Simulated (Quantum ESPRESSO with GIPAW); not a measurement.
**7Li and 1H NMR of LiBH4, calculated**

Wanted: NMR shieldings for each site of LiBH4.

Method: DFT, PBEsol, plane-wave PAW (pslibrary 1.0.0 recipes), scalar-relativistic, GIPAW; a patched development version of the program, in Quantum ESPRESSO with GIPAW 8.0dev (patched build).

## Step 1: The starting structure

The structure is orthorhombic, space group Ama2 (No. 40). The conventional cell has a = 6.449 Å, b = 5.307 Å, c = 5.292 Å, α = 90.00°, β = 90.00°, γ = 90.00°. Nearest to B lie 4 H at 1.22 to 1.23 Å and 4 Li at 2.44 to 2.51 Å. Li has 8 H at 2.00 to 2.16 Å and 4 B at 2.44 to 2.51 Å nearest. Nearest to H lie 1 B at 1.22 Å and 4 H at 1.86 to 2.04 Å and 2 Li at 2.08 Å. Nearest to H lie 1 B at 1.23 Å and 2 H at 1.99 to 2.02 Å and 1 Li at 2.00 Å. H has 1 B at 1.22 Å and 4 H at 1.86 to 2.02 Å and 2 Li at 2.00 Å nearest. Farther neighbours are not listed.

The cell is an entry of the Crystallography Open Database; it need not be the form that is stable at ambient conditions.

This structure had its atoms relaxed beforehand (DFT, PBEsol, plane-wave PAW (pslibrary 1.0.0 recipes), Quantum ESPRESSO with GIPAW), starting from the database entry, since shieldings follow bond lengths closely.

## Step 2: The SCF step

First the ground state. The response equations take the occupied wavefunctions as exact, so conv_thr is set much tighter than for an energy. No empty states are asked for: the response is solved without them. The mesh has a spacing of 0.34 Å⁻¹ at most. The PAW files were made with ld1.x from the pslibrary 1.0.0 recipes, with GIPAW reconstruction switched on.

Input file scf.in:

```
&control
  calculation = 'scf'
  prefix = 'x'
  outdir = './tmp/'
  pseudo_dir = './'
/
&system
  ibrav = 0
  nat = 12
  ntyp = 3
  ecutwfc = 55
  ecutrho = 330
  nbnd = 10
/
&electrons
  conv_thr = 1.0d-10
  mixing_beta = 0.7
  electron_maxstep = 100
/
ATOMIC_SPECIES
  B 10.810 B.pbesol-n-kjpaw_psl.1.0.0-gipaw.UPF
  Li 6.940 Li.pbesol-sl-kjpaw_psl.1.0.0-gipaw.UPF
  H 1.008 H.pbesol-kjpaw_psl.1.0.0-gipaw.UPF
CELL_PARAMETERS angstrom
  6.44940000 0.00000000 0.00000000
  0.00000000 2.65350000 2.64595000
  0.00000000 -2.65350000 2.64595000
ATOMIC_POSITIONS crystal
  B 0.75000000 0.01661575 0.48535660
  B 0.25000000 0.48535660 0.01661575
  Li 0.50000000 -0.00239097 -0.00239097
  Li 0.00000000 -0.00239097 -0.00239097
  H 0.75000000 0.24061784 0.25059118
  H 0.25000000 0.25059118 0.24061784
  H 0.59605458 0.82257996 0.47299931
  H 0.40394542 0.47299931 0.82257996
  H 0.90394542 0.82257996 0.47299931
  H 0.09605458 0.47299931 0.82257996
  H 0.75000000 0.19777816 0.75506387
  H 0.25000000 0.75506387 0.19777816
K_POINTS automatic
  3 5 5 0 0 0
```

The run is started by

```
mpirun -np 4 pw.x -nk 4 -in scf.in > scf.out
```

Output:

```text
using ibrav=0 with symmetry is DISCOURAGED, use correct ibrav instead

     bravais-lattice index     =            0
     lattice parameter (alat)  =      12.1876  a.u.
     unit-cell volume          =     611.1483 (a.u.)^3
     number of atoms/cell      =           12
     number of atomic types    =            3
     number of electrons       =        20.00
     number of Kohn-Sham states=           10
     kinetic-energy cutoff     =      55.0000  Ry
     charge density cutoff     =     330.0000  Ry
     scf convergence threshold =      1.0E-10
     mixing beta               =       0.7000
     number of iterations used =            8  plain     mixing
     Exchange-correlation= SLA-PW-PSX-PSC
                           (   1   4  10   8   0   0   0)
[...]
B                 3.00    10.81000     B ( 1.00)
     Li                3.00     6.94000     Li( 1.00)
     H                 1.00     1.00800     H ( 1.00)

      4 Sym. Ops. (no inversion) found ( 2 have fractional translation)
[...]
number of k points=    18
[...]
Dense  grid:    61835 G-vectors     FFT dimensions: (  72,  45,  45)

     Smooth grid:    33725 G-vectors     FFT dimensions: (  60,  36,  36)

     Check: negative core charge=   -0.000001

     Initial potential from superposition of free atoms

     starting charge      19.9897, renormalised to      20.0000
     Starting wfcs are   26 randomized atomic wfcs

     Self-consistent Calculation

     iteration #  1     ecut=    55.00 Ry     beta= 0.70
     Davidson diagonalization with overlap
     ethr =  1.00E-02,  avg # of iterations =  2.0

     total energy              =     -61.45677152 Ry
     estimated scf accuracy    <       1.00519621 Ry

     iteration #  2     ecut=    55.00 Ry     beta= 0.70
     Davidson diagonalization with overlap
     ethr =  5.03E-03,  avg # of iterations =  2.0

     total energy              =     -61.67500248 Ry
     estimated scf accuracy    <       0.12844869 Ry

     iteration #  3     ecut=    55.00 Ry     beta= 0.70
     Davidson diagonalization with overlap
     ethr =  6.42E-04,  avg # of iterations =  3.3

     total energy              =     -61.70816256 Ry
     estimated scf accuracy    <       0.00176886 Ry

[...]
total energy              =     -61.71273204 Ry
[...]
iteration # 11     ecut=    55.00 Ry     beta= 0.70
     Davidson diagonalization with overlap
     ethr =  6.79E-12,  avg # of iterations =  2.8

     total energy              =     -61.71273204 Ry
     estimated scf accuracy    <          2.9E-10 Ry

     iteration # 12     ecut=    55.00 Ry     beta= 0.70
     Davidson diagonalization with overlap
     ethr =  1.44E-12,  avg # of iterations =  2.0

     End of self-consistent calculation
     [one-electron energies left out]

!    total energy              =     -61.71273204 Ry
     total all-electron energy =      -138.220298 Ry
     estimated scf accuracy    <          3.3E-11 Ry

     The total energy is the sum of the following terms:
     one-electron contribution =     -22.49726507 Ry
     hartree contribution      =      13.25374342 Ry
     xc contribution           =     -18.50509296 Ry
     ewald contribution        =     -24.19197339 Ry
     one-center paw contrib.   =      -9.77214405 Ry

     convergence has been achieved in  12 iterations
[...]
JOB DONE.
```

Wall time 8.8 s (4 MPI ranks of Arm Neoverse V1, shared host); peak memory 0.38 GiB; 35 s of CPU time.

It converged in 12 cycles to an estimated accuracy of 3e-11 Ry, on 18 irreducible k-points.

## Step 3: Shieldings

The job finds the current that a weak uniform field induces (applied as a long wave, q_gipaw) and the field that this current makes at each nucleus. On atoms with p or d valence electrons much of the paramagnetic part arises close to the nucleus, where the PAW partial waves rebuild the true states. pawproj makes the reconstruction use the PAW data sets' own projectors.

Input file nmr.in:

```
&inputgipaw
  job = 'nmr'
  prefix = 'x'
  tmp_dir = './tmp/'
  restart_mode = 'from_scratch'
  verbosity = 'low'
  q_gipaw = 0.01
  spline_ps = .true.
  conv_threshold = 1.0d-11
  use_nmr_macroscopic_shape = .false.
  pawproj(1) = .true.
  pawproj(2) = .true.
  pawproj(3) = .true.
/
```

The run is started by

```
mpirun -np 4 gipaw.x -in nmr.in > nmr.out
```

Output:

```text
[banner, memory and clock lines left out]
[a note of our patched build left out]

     Parallelizing q-star over 1 images

     IMPORTANT: XC functional enforced from input :
     Exchange-correlation= PBESOL
                           (   1   4  10   8   0   0   0)
     Any further DFT definition will be discarded
     Please, verify this is what you really want

     Check: negative core charge=   -0.000001
[...]
projs nearly linearly dependent: l=0  n1,n2= 1, 2  s=  0.99970544
[...]
alpha_pv=     85.9698 eV

     spline_ps is .false., expect some extrapolation errors

     q-space interpolation up to    66.00 Rydberg

     GIPAW job: nmr
     NMR macroscopic correction: no
[...]
Computing the magnetic susceptibility     isolve=0    ethr=  0.1000E-10
     Starting from scratch
     k-point #    1 of    18      pool #  1    cpu time:       0.5
[...]
End of magnetic susceptibility calculation

     f-sum rule (1st term):
           -17.5679         -0.0000         -0.0000
             0.0000        -17.5818          0.0000
             0.0000         -0.0000        -17.5763

     f-sum rule (2nd term):
             0.0407          0.0000         -0.0000
            -0.0000          0.0381          0.0000
             0.0000         -0.0000          0.0326

     f-sum rule (should be   -17.5276):
           -17.5271         -0.0000         -0.0000
            -0.0000        -17.5437          0.0000
             0.0000         -0.0000        -17.5437

[... susceptibilities left out ...]
     Contributions to the NMR chemical shifts: -------------------------------

     Macroscopic shape contribution in ppm:                    0.00
             0.0000          0.0000          0.0000
             0.0000          0.0000          0.0000
             0.0000          0.0000          0.0000

     Core contribution in ppm:

     Atom  1  B   pos: (  0.750000 -0.192856  0.205941)  core sigma:         164.77
     Atom  2  B   pos: (  0.250000  0.192856  0.205941)  core sigma:         164.77
     Atom  3  Li  pos: (  0.500000  0.000000 -0.001962)  core sigma:           0.00
     Atom  4  Li  pos: (  0.000000  0.000000 -0.001962)  core sigma:           0.00
     Atom  5  H   pos: (  0.750000 -0.004103  0.201525)  core sigma:           0.00
     Atom  6  H   pos: (  0.250000  0.004103  0.201525)  core sigma:           0.00
     Atom  7  H   pos: (  0.596055  0.143829  0.531528)  core sigma:           0.00
     Atom  8  H   pos: (  0.403945 -0.143829  0.531528)  core sigma:           0.00
     Atom  9  H   pos: (  0.903945  0.143829  0.531528)  core sigma:           0.00
     Atom 10  H   pos: (  0.096055 -0.143829  0.531528)  core sigma:           0.00
     Atom 11  H   pos: (  0.750000 -0.229286  0.390916)  core sigma:           0.00
     Atom 12  H   pos: (  0.250000  0.229286  0.390916)  core sigma:           0.00

     Bare contribution in ppm:

     Atom  1  B   pos: (  0.750000 -0.192856  0.205941)  bare sigma:          -8.43
[...]
Atom  2  B   pos: (  0.250000  0.192856  0.205941)  bare sigma:          -8.43
[...]
Atom  3  Li  pos: (  0.500000  0.000000 -0.001962)  bare sigma:          14.44
[...]
Atom  4  Li  pos: (  0.000000  0.000000 -0.001962)  bare sigma:          14.44
[...]
Atom  5  H   pos: (  0.750000 -0.004103  0.201525)  bare sigma:          22.02
[...]
Atom  6  H   pos: (  0.250000  0.004103  0.201525)  bare sigma:          22.02
[...]
Atom  7  H   pos: (  0.596055  0.143829  0.531528)  bare sigma:          23.09
[...]
Atom  8  H   pos: (  0.403945 -0.143829  0.531528)  bare sigma:          23.09
[...]
Atom  9  H   pos: (  0.903945  0.143829  0.531528)  bare sigma:          23.09
[...]
Atom 10  H   pos: (  0.096055 -0.143829  0.531528)  bare sigma:          23.09
[...]
Atom 11  H   pos: (  0.750000 -0.229286  0.390916)  bare sigma:          22.12
[...]
Atom 12  H   pos: (  0.250000  0.229286  0.390916)  bare sigma:          22.12
[...]
Diamagnetic contribution in ppm:

     Atom  1  B   pos: (  0.750000 -0.192856  0.205941)  dia sigma:           3.33
[...]
Atom  2  B   pos: (  0.250000  0.192856  0.205941)  dia sigma:           3.33
[...]
Atom  3  Li  pos: (  0.500000  0.000000 -0.001962)  dia sigma:          70.38
[...]
Atom  4  Li  pos: (  0.000000  0.000000 -0.001962)  dia sigma:          70.38
[...]
Atom  5  H   pos: (  0.750000 -0.004103  0.201525)  dia sigma:           1.05
[...]
Atom  6  H   pos: (  0.250000  0.004103  0.201525)  dia sigma:           1.05
[...]
Atom  7  H   pos: (  0.596055  0.143829  0.531528)  dia sigma:           1.04
[...]
Atom  8  H   pos: (  0.403945 -0.143829  0.531528)  dia sigma:           1.04
[...]
Atom  9  H   pos: (  0.903945  0.143829  0.531528)  dia sigma:           1.04
[...]
Atom  3  Li  pos: (  0.500000  0.000000 -0.001962)  para sigma:          -1.77
[...]
Atom  4  Li  pos: (  0.000000  0.000000 -0.001962)  para sigma:          -1.77
[...]
Atom  5  H   pos: (  0.750000 -0.004103  0.201525)  para sigma:           0.00
[...]
Atom  6  H   pos: (  0.250000  0.004103  0.201525)  para sigma:           0.00
[...]
Atom  7  H   pos: (  0.596055  0.143829  0.531528)  para sigma:           0.00
[...]
Atom  8  H   pos: (  0.403945 -0.143829  0.531528)  para sigma:           0.00
[...]
Atom  9  H   pos: (  0.903945  0.143829  0.531528)  para sigma:           0.00
[...]
Atom 10  H   pos: (  0.096055 -0.143829  0.531528)  para sigma:           0.00
[...]
Atom 11  H   pos: (  0.750000 -0.229286  0.390916)  para sigma:           0.00
[...]
Atom 12  H   pos: (  0.250000  0.229286  0.390916)  para sigma:           0.00
[...]
Paramagnetic US occ-occ contribution in ppm:

     Atom  1  B   pos: (  0.750000 -0.192856  0.205941)  para_oo sigma:          -0.02
[...]
Atom  2  B   pos: (  0.250000  0.192856  0.205941)  para_oo sigma:          -0.02
[...]
Atom  3  Li  pos: (  0.500000  0.000000 -0.001962)  para_oo sigma:           0.00
[...]
Atom  4  Li  pos: (  0.000000  0.000000 -0.001962)  para_oo sigma:           0.00
[...]
Atom  5  H   pos: (  0.750000 -0.004103  0.201525)  para_oo sigma:           0.00
[...]
Atom  6  H   pos: (  0.250000  0.004103  0.201525)  para_oo sigma:           0.00
[...]
Atom  7  H   pos: (  0.596055  0.143829  0.531528)  para_oo sigma:           0.00
[...]
Atom  8  H   pos: (  0.403945 -0.143829  0.531528)  para_oo sigma:           0.00
[...]
Atom  9  H   pos: (  0.903945  0.143829  0.531528)  para_oo sigma:           0.00
[...]
Atom 10  H   pos: (  0.096055 -0.143829  0.531528)  para_oo sigma:           0.00
[...]
Atom 11  H   pos: (  0.750000 -0.229286  0.390916)  para_oo sigma:           0.00
[...]
Atom 12  H   pos: (  0.250000  0.229286  0.390916)  para_oo sigma:           0.00
[...]
Paramagnetic US L_R Q_R contribution in ppm:

     Atom  1  B   pos: (  0.750000 -0.192856  0.205941)  para_lq sigma:          -2.83
[...]
Atom  2  B   pos: (  0.250000  0.192856  0.205941)  para_lq sigma:          -2.83
[...]
Atom  3  Li  pos: (  0.500000  0.000000 -0.001962)  para_lq sigma:          -0.11
[...]
Atom  4  Li  pos: (  0.000000  0.000000 -0.001962)  para_lq sigma:          -0.11
[...]
Atom  5  H   pos: (  0.750000 -0.004103  0.201525)  para_lq sigma:           0.00
[...]
Atom  6  H   pos: (  0.250000  0.004103  0.201525)  para_lq sigma:           0.00
[...]
Atom  7  H   pos: (  0.596055  0.143829  0.531528)  para_lq sigma:           0.00
[...]
Atom  8  H   pos: (  0.403945 -0.143829  0.531528)  para_lq sigma:           0.00
[...]
Atom  9  H   pos: (  0.903945  0.143829  0.531528)  para_lq sigma:           0.00
[...]
Atom 10  H   pos: (  0.096055 -0.143829  0.531528)  para_lq sigma:           0.00
[...]
Atom 11  H   pos: (  0.750000 -0.229286  0.390916)  para_lq sigma:           0.00
[...]
Atom 12  H   pos: (  0.250000  0.229286  0.390916)  para_lq sigma:           0.00
[...]
Total NMR chemical shifts in ppm: ---------------------------------------
     (adopting the Simpson convention for anisotropy and asymmetry)-----------

     Atom  1  B   pos: (  0.750000 -0.192856  0.205941)  Total sigma:         134.83
           129.7696          0.0000         -0.0000
            -0.0000        135.9852          3.7422
            -0.0000          5.5626        138.7316

     B       1    anisotropy:     11.07    eta:    0.3710
[...]
Atom  2  B   pos: (  0.250000  0.192856  0.205941)  Total sigma:         134.83
[... its tensor is left out ...]
     Atom  3  Li  pos: (  0.500000  0.000000 -0.001962)  Total sigma:          82.95
            83.6842          0.3217         -0.0000
             0.7778         83.1079         -0.0000
             0.0000         -0.0000         82.0474

     Li      3    anisotropy:      1.61    eta:    0.6802
[...]
Atom  4  Li  pos: (  0.000000  0.000000 -0.001962)  Total sigma:          82.95
[... its tensor is left out ...]
     Atom  5  H   pos: (  0.750000 -0.004103  0.201525)  Total sigma:          23.07
            21.3075          0.0000          0.0000
             0.0000         24.8111         -0.4491
            -0.0000          0.2742         23.1002

     H       5    anisotropy:     -2.65    eta:    0.9742
[...]
Atom  6  H   pos: (  0.250000  0.004103  0.201525)  Total sigma:          23.07
[... its tensor is left out ...]
     Atom  7  H   pos: (  0.596055  0.143829  0.531528)  Total sigma:          24.13
            24.6118          0.7853          0.8695
             1.3989         23.9819          0.9394
             1.1257          1.2451         23.8083

     H       7    anisotropy:      3.24    eta:    0.2367
[...]
Atom  8  H   pos: (  0.403945 -0.143829  0.531528)  Total sigma:          24.13
[... its tensor is left out ...]
     Atom  9  H   pos: (  0.903945  0.143829  0.531528)  Total sigma:          24.13
[... its tensor is left out ...]
     Atom 10  H   pos: (  0.096055 -0.143829  0.531528)  Total sigma:          24.13
[... its tensor is left out ...]
     Atom 11  H   pos: (  0.750000 -0.229286  0.390916)  Total sigma:          23.18
            21.2626          0.0000          0.0000
            -0.0000         22.8968         -0.9170
             0.0000         -2.0986         25.3880

     H      11    anisotropy:      4.37    eta:    0.3169
[...]
Atom 12  H   pos: (  0.250000  0.229286  0.390916)  Total sigma:          23.18
[... its tensor is left out ...]
```

Run time: 88 s. Hardware: 4 MPI ranks; peak memory 0.31 GiB.

The f-sum rule is met to 0.016 of 17.5 (0.09 %). Converged shieldings require that this miss be small, but a small miss does not prove them.

From the symmetric part of each tensor, with principal values σ11 ≤ σ22 ≤ σ33: σ_iso is their mean, the span is σ33 − σ11 and the skew 3(σ_iso − σ22)/span. (gipaw.x prints an anisotropy in another convention.)

```tsv
site	atom no.	atoms in cell	σ_iso (ppm)	span (ppm)	skew
B	1	2	134.8	12.4	0.56
Li	3	2	82.95	1.97	0.26
H(1)	5	2	23.07	3.51	-0.02
H(2)	7	4	24.13	3.49	0.71
H(3)	11	2	23.18	4.84	0.62
```

The macroscopic shape term is switched off. For a spherical sample the valence susceptibility of this run would add about 6 ppm to every site, a rough estimate, since the susceptibility converges slowly and lacks part of the PAW terms. Differences within the crystal don't depend on it, but shieldings of different compounds can't be compared to better than a few ppm without it.

In this run the largest span is that of B (site symmetry m), with principal values 129.8, 132.5 and 142.2 ppm.

7Li and 11B also have a quadrupolar coupling here. It is not given: on PAW files the efg job of this gipaw.x leaves out the augmentation charge of neighbouring atoms and can miss by tens of per cent.

## Step 4: Sites, surroundings and shifts

Spectra are read against a reference compound, and shifts rise as shieldings fall. A slope other than one corrects for the functional's tendency to overstate or understate differences of shielding. For ¹H and ⁷Li, with little paramagnetic shielding, slope and scatter come mostly from geometry, vibration and the shape term.

Reference lines, from the same functional and files: 7Li: δ = (87.45 − σ), zero at aqueous Li+, fitted to 8 measured values, from Li2CO3, Li2O, Li2S, Li2Si2O5, LiBr, LiCl, LiF and LiPF6, with a scatter of 0.96 ppm r.m.s., with σ taken with the shape term of a sphere (6.4 ppm here); 1H: δ = (29.62 − σ) / 1.196, zero at TMS, fitted to 10 measured values, from Ca(BH4)2, Ca(OH)2, CsH2PO4, LiH, MgH2, NaH, NaOH and NH4H2PO4, with a scatter of 0.63 ppm r.m.s. (this compound left out), with σ taken with the shape term of a sphere (6.4 ppm here). Kinds of site that fitted badly were split off after the misses were seen, so the scatter is that of the points kept.

Covalently bonded atoms count as neighbours within 1.18 times the sum of their radii. Otherwise a cation's neighbours lie within 1.2 times its shortest bond (1.3 for large cations, each anion's radius taken off where they differ), and an anion's are the cations that count it.

```tsv
site	atom no.	atoms in cell	surroundings	bonds (Å)	δ_iso (ppm)
B	1	2	BH4	1.22 to 1.23	-
Li	3	2	LiH8	2.00 to 2.16	-1.89
H(1)	5	2	bound to B	1.218	0.13
H(2)	7	4	bound to B	1.231	-0.76
H(3)	11	2	bound to B	1.216	0.04
```

The 3 H sites spread over 1.06 ppm in shielding, from H(1) (least shielded) to H(2).

Simulated spectrum: 1H MAS at 25 kHz, 7.05 T (300.2 MHz), lines broadened by 0.5 ppm; rigid lattice, with dipolar and J couplings left out. Its lines over 1.5 % of the strongest:

```tsv
δ (ppm)	area
0.08	1.00
-0.76	1.00
```

At this broadening the 3 sites give 2 resolved isotropic lines.

## Step 5: Other settings and structures

Each row names what was changed: another mesh tests the sampling of the zone; GIPAW's default projectors test the reconstruction.

Changes of σ_iso (ppm) against the run above (PBEsol, cutoffs 55 and 330 Ry, mesh 3×5×5, 6.5 min). Times are CPU times of pw.x and gipaw.x together, on 4 MPI ranks of Arm Neoverse V1, shared host; on a shared host they are rough.

```tsv
run	CPU time	f-sum miss	B	Li	H(1)	H(2)	H(3)
mesh 4×6×6	13 min	0.0037	+0.0	+0.01	-0.02	+0.00	-0.02
GIPAW's own projectors	6.5 min	0.016	+0.1	+0.02	-0.01	-0.01	-0.01
```

The largest move is +0.1 ppm, on B, from GIPAW's own projectors.

## Step 6: Outcome

* 7Li shift: -1.89 ppm
* 1H shift: 0.13, 0.04, -0.76 ppm
* 11B shielding without shape term: 134.8 ppm

7Li has one site (LiH8), with isotropic shift -1.89 ppm. 1H has 3 sites, in the ratio 1:1:2: H(1) (bound to B) at a shift of 0.13, H(3) (bound to B) at a shift of 0.04 and H(2) (bound to B) at a shift of -0.76 ppm. The closest two lie 0.092 ppm apart, less than the scatter of the reference line; errors within one crystal cancel in part, but their order is not certain. Going to mesh 4×6×6 changes no isotropic shielding by more than 0.022 ppm, so the main run is converged in that respect. A higher cutoff was not carried through on these files. Hydrogen's values are less sure: spans of ¹H carry errors of some ppm on PAW files, the bulk susceptibility matters on its narrow scale, and it is treated as a fixed classical nucleus at 0 K. Groups such as BH4 often reorient fast at room temperature, which averages anisotropies and couplings that this rigid-lattice calculation keeps whole. This build of gipaw.x prints that it is not audited and that its numbers are no references by themselves. It also reports spline_ps as false although the input sets it; why was not traced.

[Banner, clock, file and message-heading lines were taken out of the pw.x and gipaw.x logs.]

[Logs are printed without paths, hosts, clocks, repeated set-up lines and the standing remarks that a program may print on its own settings, such as how far it seeks lower states.]

[Hosts, paths, dates, database ids (printed as entryN), source tags and the programs' standing remarks are cut or masked in the printed files.]

[Where no reference line passes its bar on scatter, no shift is given, so a measured shift of this compound may stand uncompared.]
